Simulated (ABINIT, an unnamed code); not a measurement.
# Ba (Pm-3m): from the cell to the phonon bands, part 2 of 4

How does Ba (Pm-3m) vibrate, and is this structure a minimum?

ABINIT 10.8.3; DFT LDA, scalar-relativistic, plane waves, PseudoDojo stringent norm-conserving pseudopotentials.

So far. Step 3 (Relaxing the cell and atoms): The volume changes by -10.5 % in this run and stands -10.5 % from the first cell. The relaxed cell has a = 3.723 Å (conventional setting).

This is not the structure that Ba takes at ambient pressure and room temperature (bcc); it is a model or a phase of other conditions.

**5. Zone-centre response**

At q = 0 one unit cell holds all displacements. The response is solved for single atoms along the cell's directions, and symmetry skips those that follow from others. The crystal is treated as a metal, which screens a static field, so no field response is asked.

dfpt_gamma.abi

```

# common to the responses
getwfk_filepath "gso_WFK"
kptopt 2
nqpt 1
qpt 0.0 0.0 0.0
asr 0
chneut 0

# displacements
rfphon 1
rfatpol 1 1
rfdir 1 1 1
tolvrs 1.0d-10
prtwf 0
prtpot 1

# basis, mesh and filling
ecut 21.5
ngkpt 8 8 8
nshiftk 1
shiftk 0.0 0.0 0.0
istwfk *1
occopt 6
tsmear 0.01
nband 11
nstep 100
diemac 1000000.0
prtebands 0
prtgsr 0
useylm 1

# cell and atoms
acell 7.036268193 7.036268193 7.036268193
rprim 
    1.0 0.0 0.0
    0.0 1.0 0.0
    0.0 0.0 1.0
ntypat 1
znucl 56
natom 1
typat 1
xred 
    0.5 0.5 0.5
pp_dirpath "./pseudo"
pseudos "Ba.upf"
```

Started as:

```bash
$ OMP_NUM_THREADS=1 mpirun -n 4 abinit dfpt_gamma.abi > dfpt_gamma.log
```

Numbers of over 12 decimals in the logs are rounded to 6 here.

dfpt_gamma.abo, the main output file:

```text
[banners, grids, parts of the stress and lines that vanish by symmetry left out]
- input  file    -> dfpt_gamma.abi
- output file    -> dfpt_gamma.abo
- root for input  files -> dfpt_gammai
- root for output files -> dfpt_gammao

 Symmetries : space group Pm -3 m (#221); Bravais cP (primitive cubic)
================================================================================
 Values of the parameters that define the memory need of the present run (RF).
     intxc =       0      iscf =       7    lmnmax =      18     lnmax =       6
     mgfft =      30  mpssoang =       3    mqgrid =    3001     natom =       1
  nloc_mem =       1    nspden =       1   nspinor =       1    nsppol =       1
      nsym =      48    n1xccc =    2501    ntypat =       1    occopt =       6
   xclevel =       1
-    mband =          11        mffmem =           1         mkmem =          65
-   mkqmem =          65        mk1mem =          65           mpw =        1682
      nfft =       27000          nkpt =         260
- my_mband =          11
================================================================================
================================================================================

--------------------------------------------------------------------------------
------------- Echo of variables that govern the present computation ------------
--------------------------------------------------------------------------------
-
- outvars: echo of selected default values
-   iomode0 =  0 , fftalg0 =312 , wfoptalg0 =  0
-
- outvars: echo of global parameters not present in the input file
-  max_nthreads =    1
-
 -outvars: echo values of preprocessed input variables --------
            acell      7.0362681930E+00  7.0362681930E+00  7.0362681930E+00 Bohr
              amu      1.37327000E+02
              asr           0
           chneut           0
             ecut      2.15000000E+01 Hartree
-          fftalg         312
           istwfk        1    0    0    0    1    0    0    0    0    0
                         0    0    0    0    0    0    0    0    0    0
                         0    0    0    0    0    0    0    0    0    1
                         0    0    0    1    0    0    0    0    0    0
                         0    0    0    0    0    0    0    0    0    0
                       outvar_i_n : Printing only first  50 k-points.
              ixc       -1012
              kpt      0.00000000E+00  0.00000000E+00  0.00000000E+00
                       1.25000000E-01  0.00000000E+00  0.00000000E+00
                       2.50000000E-01  0.00000000E+00  0.00000000E+00
                       3.75000000E-01  0.00000000E+00  0.00000000E+00
                       [...]
                       outvar_i_n : Printing only first  50 k-points.
           kptopt           2
         kptrlatt        8    0    0      0    8    0      0    0    8
          kptrlen      5.62901455E+01
P           mkmem          65
P          mkqmem          65
P          mk1mem          65
            natom           1
            nband          11
           nbdbuf           2
            ngfft          30      30      30
             nkpt         260
             nqpt           1
            nstep         100
             nsym          48
           ntypat           1
              occ      2.000000  2.000000  2.000000  2.000000  2.000000  0.000000
                       0.000000  0.000000  0.000000  0.000000  0.000000
                       2.000000  2.000000  2.000000  2.000000  2.000000  0.000000
                       0.000000  0.000000  0.000000  0.000000  0.000000
                       [...]
                       prtocc : prtvol=0, do not print more k-points.
           occopt           6
        optdriver           1
        prtebands           0
           prtgsr           0
           prtpot           1
            prtwf           0
           rfphon           1
          spgroup         221
           symrel      1  0  0   0  1  0   0  0  1      -1  0  0   0 -1  0   0  0 -1
                      -1  0  0   0  1  0   0  0 -1       1  0  0   0 -1  0   0  0  1
                      -1  0  0   0 -1  0   0  0  1       1  0  0   0  1  0   0  0 -1
                       1  0  0   0 -1  0   0  0 -1      -1  0  0   0  1  0   0  0  1
                       [...]
           tolvrs      1.00000000E-10
            typat      1
           useylm           1
              wtk        0.00195    0.00391    0.00391    0.00391    0.00195    0.00391
                         0.00391    0.00391    0.00391    0.00391    0.00391    0.00391
                         0.00391    0.00391    0.00391    0.00391    0.00391    0.00391
                         0.00391    0.00391    0.00391    0.00391    0.00391    0.00391
                       [...]
                       outvars : Printing only first  50 k-points.
           xangst      1.8617163875E+00  1.8617163875E+00  1.8617163875E+00
            xcart      3.5181340965E+00  3.5181340965E+00  3.5181340965E+00
             xred      5.0000000000E-01  5.0000000000E-01  5.0000000000E-01
            znucl       56.00000

================================================================================

 chkinp: Checking input parameters for consistency.

================================================================================
== DATASET  1 ==================================================================
-   mpi_nproc: 4, omp_nthreads: 1 (-1 if OMP is not activated)

--- !DatasetInfo
iteration_state: {dtset: 1, }
dimensions: {natom: 1, nkpt: 260, mband: 11, nsppol: 1, nspinor: 1, nspden: 1, mpw: 1682, }
cutoff_energies: {ecut:  21.5, pawecutdg:  -1.0, }
electrons: {nelect:   1.00000000E+01, charge:   0.00000000E+00, occopt:   6.00000000E+00, tsmear:   1.00000000E-02, }
meta: {optdriver: 1, rfphon: 1, }
...

 mkfilename: getwfk from: gso_WFK

 Real(R)+Recip(G) space primitive vectors, cartesian coordinates (Bohr,Bohr^-1):
 R(1)=  7.0362682  0.0000000  0.0000000  G(1)=  0.1421208  0.0000000  0.0000000
 R(2)=  0.0000000  7.0362682  0.0000000  G(2)=  0.0000000  0.1421208  0.0000000
 R(3)=  0.0000000  0.0000000  7.0362682  G(3)=  0.0000000  0.0000000  0.1421208
 Unit cell volume ucvol=  3.4835910E+02 bohr^3
 Angles (23,13,12)=  9.00000000E+01  9.00000000E+01  9.00000000E+01 degrees
 setup1 : take into account q-point for computing boxcut.

 getcut: wavevector=  0.0000  0.0000  0.0000  ngfft=  30  30  30
         ecut(hartree)=     21.500   => boxcut(ratio)=   2.04265

--- Pseudopotential description ------------------------------------------------
- pspini: atom type   1  psp file is ./pseudo/Ba.upf

   2.59517216E+02                                ecore*ucvol(ha*bohr**3)
--------------------------------------------------------------------------------

 ==>  initialize data related to q vector <==

 The list of irreducible perturbations for this q vector is:
    1)    idir= 1    ipert=   1

================================================================================

 The perturbation idir=   2  ipert=   1 is
 symmetric of a previously calculated perturbation.
 So, its SCF calculation is not needed.

 The perturbation idir=   3  ipert=   1 is
 symmetric of a previously calculated perturbation.
 So, its SCF calculation is not needed.

--------------------------------------------------------------------------------
 Perturbation wavevector (in red.coord.)   0.000000  0.000000  0.000000
 Perturbation : displacement of atom   1   along direction   1
 Found     8 symmetries that leave the perturbation invariant.
 symkpt : the number of k-points, thanks to the symmetries,
 is reduced to    75 .

--------------------------------------------------------------------------------

--------------------------------------------------------------------------------

 dfpt_looppert : total number of electrons, from k and k+q
  fully or partially occupied states are    1.000000E+01 and    1.000000E+01.
 Initialisation of the first-order wave-functions :
  ireadwf=   0

--- !BeginCycle
iteration_state: {dtset: 1, }
solver: {iscf: 7, nstep: 100, nline: 4, wfoptalg: 0, }
tolerances: {tolvrs: 1.00E-10, }
...

     iter   2DEtotal(Ha)        deltaE(Ha) residm    vres2
-ETOT  1  0.178609     -6.213E+02 1.400E+00 5.731E+01
 ETOT  2  1.26542086459125E-03 -1.773E-01 3.469E-02 2.323E+00
 ETOT  3 -1.04255785559104E-03 -2.308E-03 2.697E-03 4.809E-02
 ETOT  4 -1.05984639933610E-03 -1.729E-05 1.140E-02 8.581E-04
 ETOT  5 -1.06037577652529E-03 -5.294E-07 1.066E-03 1.338E-05
 ETOT  6 -1.06038209353443E-03 -6.317E-09 3.531E-03 5.868E-07
 ETOT  7 -1.06038237627359E-03 -2.827E-10 4.088E-04 5.177E-09
 ETOT  8 -1.06038237797890E-03 -1.705E-12 1.335E-03 1.028E-11

 At SCF step    8       vres2   =  1.03E-11 < tolvrs=  1.00E-10 =>converged.
================================================================================

 ----iterations are completed or convergence reached----

 Mean square residual over all n,k,spin=   19.776E-07; max=  13.349E-04

 Thirteen components of 2nd-order total energy (hartree) are
 1,2,3: 0th-order hamiltonian combined with 1st-order wavefunctions
     kin0=   4.18690321E+02 eigvalue=   5.28124318E+01  local=  -3.13616991E+02
 4,5,6: 1st-order hamiltonian combined with 1st and 0th-order wfs
 loc psp =  -5.15673562E+02  Hartree=   1.57637282E+02     xc=  -4.66485117E+01
 note that "loc psp" includes a xc core correction that could be resolved
 7,8,9: eventually, occupation + non-local contributions
    edocc=   9.10537844E+01     enl0=   2.61509575E+02   enl1=  -7.27202221E+02
 1-9 gives the relaxation energy (to be shifted if some occ is /=2.0)
   erelax=  -6.21437892E+02
 10,11,12 Non-relaxation  contributions : frozen-wavefunctions and Ewald
 fr.local=   2.64306092E+02 fr.nonlo=   3.63599345E+02  Ewald=   0.00000000E+00
 13,14 Frozen wf xc core corrections (1) and (2)
 frxc 1  =  -6.57759672E+01  frxc 2 =   5.93073610E+01
 Resulting in :
 2DEtotal=   -0.1060382378E-02 Ha. Also 2DEtotal=   -0.288544744556E-01 eV
    (2DErelax=   -6.2143789152E+02 Ha. 2DEnonrelax=    6.2143683113E+02 Ha)
    (  non-var. 2DEtotal :   -1.0602895239E-03 Ha)

================================================================================

 ---- first-order wavefunction calculations are completed ----

 ==> Compute Derivative Database <==

  2nd-order matrix (non-cartesian coordinates, masses not included,
   asr not included )
     j1       j2             matrix element
  dir pert dir pert     real part     imaginary part

   1    1   1    1        -0.0010602823         0.0000000000
   1    1   2    1         0.0000000000         0.0000000000
   1    1   3    1         0.0000000000         0.0000000000
   1    1   2    3         0.0000000000         0.0000000000
   1    1   3    3         0.0000000000         0.0000000000

   2    1   1    1         0.0000000000         0.0000000000
   2    1   2    1        -0.0010602823         0.0000000000
   2    1   3    1         0.0000000000         0.0000000000
   2    1   1    3         0.0000000000         0.0000000000
   2    1   3    3         0.0000000000         0.0000000000

   3    1   1    1         0.0000000000         0.0000000000
   3    1   2    1         0.0000000000         0.0000000000
   3    1   3    1        -0.0010602823         0.0000000000
   3    1   1    3         0.0000000000         0.0000000000
   3    1   2    3         0.0000000000         0.0000000000

   1    3   2    1         0.0000000000         0.0000000000
   1    3   3    1         0.0000000000         0.0000000000
   1    3   2    3         0.0000000000         0.0000000000
   1    3   3    3         0.0000000000         0.0000000000

   2    3   1    1         0.0000000000         0.0000000000
   2    3   3    1         0.0000000000         0.0000000000
   2    3   1    3         0.0000000000         0.0000000000
   2    3   3    3         0.0000000000         0.0000000000

   3    3   1    1         0.0000000000         0.0000000000
   3    3   2    1         0.0000000000         0.0000000000
   3    3   1    3         0.0000000000         0.0000000000
   3    3   2    3         0.0000000000         0.0000000000

  Dynamical matrix, in cartesian coordinates,
   if specified in the inputs, asr has been imposed
     j1       j2             matrix element
  dir pert dir pert     real part    imaginary part

   1    1   1    1        -0.0000214159         0.0000000000
   1    1   2    1         0.0000000000         0.0000000000
   1    1   3    1         0.0000000000         0.0000000000

   2    1   1    1         0.0000000000         0.0000000000
   2    1   2    1        -0.0000214159         0.0000000000
   2    1   3    1         0.0000000000         0.0000000000

   3    1   1    1         0.0000000000         0.0000000000
   3    1   2    1         0.0000000000         0.0000000000
   3    1   3    1        -0.0000214159         0.0000000000

  Phonon wavevector (reduced coordinates) :  0.00000  0.00000  0.00000
 Phonon energies in Hartree :
  -9.249332E-06 -9.249332E-06 -9.249331E-06
 Phonon frequencies in cm-1    :
- -2.029994E+00 -2.029994E+00 -2.029994E+00

== END DATASET(S) ==============================================================
================================================================================

 -outvars: echo values of variables after computation
            acell      7.0362681930E+00  7.0362681930E+00  7.0362681930E+00 Bohr
           etotal     -1.0603823780E-03
            fcart      0.0000000000E+00  0.0000000000E+00  0.0000000000E+00
           strten      0.0000000000E+00  0.0000000000E+00  0.0000000000E+00
================================================================================
```

With one atom there are acoustic modes alone, which should vanish; they come out at 2.03 cm⁻¹ in size, the error that the sum rule removes later.

**6. Linear response on the mesh**

Linear response treats each wavevector of the 2×2×2 mesh in the unit cell; the first-order potentials are kept for the electron-phonon matrix elements.

dfpt_q.abi

```
ndtset 3

# wavevectors
qpt1 0.5 0.0 0.0
qpt2 0.5 0.5 0.0
qpt3 0.5 0.5 0.5

# displacements
getwfk_filepath "gso_WFK"
getwfq_filepath "gso_WFK"
kptopt 3
nqpt 1
rfphon 1
rfatpol 1 1
rfdir 1 1 1
tolvrs 1.0d-10
prtwf 0
prtpot 1

# basis, mesh and filling
ecut 21.5
ngkpt 8 8 8
nshiftk 1
shiftk 0.0 0.0 0.0
istwfk *1
occopt 6
tsmear 0.01
nband 11
nstep 100
diemac 1000000.0
prtebands 0
prtgsr 0
useylm 1

# cell and atoms
acell 7.036268193 7.036268193 7.036268193
rprim 
    1.0 0.0 0.0
    0.0 1.0 0.0
    0.0 0.0 1.0
ntypat 1
znucl 56
natom 1
typat 1
xred 
    0.5 0.5 0.5
pp_dirpath "./pseudo"
pseudos "Ba.upf"
```

Started as:

```bash
$ OMP_NUM_THREADS=1 mpirun -n 4 abinit dfpt_q.abi > dfpt_q.log
```

dfpt_q.abo, the main output file:

```text
[banners, grids, parts of the stress and lines that vanish by symmetry left out]
- input  file    -> dfpt_q.abi
- output file    -> dfpt_q.abo
- root for input  files -> dfpt_qi
[...]
DATASET    1 : space group Pm -3 m (#221); Bravais cP (primitive cubic)
[...]
nfft =       27000          nkpt =         512
[...]
DATASET    2 : space group Pm -3 m (#221); Bravais cP (primitive cubic)
[...]
nfft =       27000          nkpt =         512
[...]
DATASET    3 : space group Pm -3 m (#221); Bravais cP (primitive cubic)
[...]
nfft =       27000          nkpt =         512
[...]
== DATASET  1 ==================================================================
[...]
cutoff_energies: {ecut:  21.5, pawecutdg:  -1.0, }
[...]
Perturbation : displacement of atom   1   along direction   1
[...]
-ETOT  1   5.619130     -8.130E+02 1.386E+00 2.230E+04
 ETOT  2   1.561293     -4.058E+00 7.946E-03 5.248E+02
 ETOT  3   1.452235     -1.091E-01 1.998E-04 2.438E+01
 ETOT  4   1.447484     -4.751E-03 1.125E-05 1.999E-01
 ETOT  5   1.447409     -7.510E-05 3.892E-07 1.079E-03
[...]
At SCF step   11       vres2   =  7.25E-13 < tolvrs=  1.00E-10 =>converged.
[...]
Perturbation : displacement of atom   1   along direction   2
[...]
-ETOT  1 -6.83267208733298E-02 -6.122E+02 1.560E+00 4.705E+01
[...]
At SCF step    9       vres2   =  7.30E-11 < tolvrs=  1.00E-10 =>converged.
[...]
Phonon wavevector (reduced coordinates) :  0.50000  0.00000  0.00000
 Phonon energies in Hartree :
[...]
Phonon frequencies in cm-1    :
- -3.097117E+01 -3.097117E+01  7.500316E+01
[...]
== DATASET  2 ==================================================================
[...]
cutoff_energies: {ecut:  21.5, pawecutdg:  -1.0, }
[...]
- 56.00000  10.00000  180309                  znucl, zion, pspdat
[...]
Perturbation : displacement of atom   1   along direction   1
[...]
-ETOT  1  0.414728     -6.806E+02 1.895E+01 1.390E+02
[...]
ETOT  7  0.223485     -3.051E-10 5.744E-03 5.360E-09
 ETOT  8  0.223485      3.070E-12 3.264E-04 2.277E-11
 At SCF step    8       vres2   =  2.28E-11 < tolvrs=  1.00E-10 =>converged.
[...]
Phonon wavevector (reduced coordinates) :  0.50000  0.50000  0.50000
 Phonon energies in Hartree :
[...]
Phonon frequencies in cm-1    :
-  2.947183E+01  2.947183E+01  2.947183E+01
[...]
strten2     0.0000000000E+00  0.0000000000E+00  0.0000000000E+00
           strten3     0.0000000000E+00  0.0000000000E+00  0.0000000000E+00
================================================================================
```

This step gave:

```yaml
lowest_mode_on_the_q_mesh_acoustic_ones_at_the_zone_centre_apart: -50.78 cm⁻¹
```

Frequencies (cm⁻¹) before the sum rule at the irreducible wavevectors but Γ, which is solved apart; negative means imaginary. Frequencies by wavevector:

```
q (fractions)  star  mode 1  mode 2  mode 3
      0.5 0 0     3  -30.97  -30.97      75
    0.5 0.5 0     3  -50.78   68.63   68.63
  0.5 0.5 0.5     1   29.47   29.47   29.47
```

[end of part 2 of 4]

[Host names and launcher messages were left out of these logs when they were recorded.]

[Logs are printed without paths, hosts, clocks, repeated set-up lines and the standing remarks that a program may print on its own settings, such as how far it seeks lower states.]

[Hosts, paths, dates, database ids (printed as entryN), source tags and the programs' standing remarks are cut or masked in the printed files.]
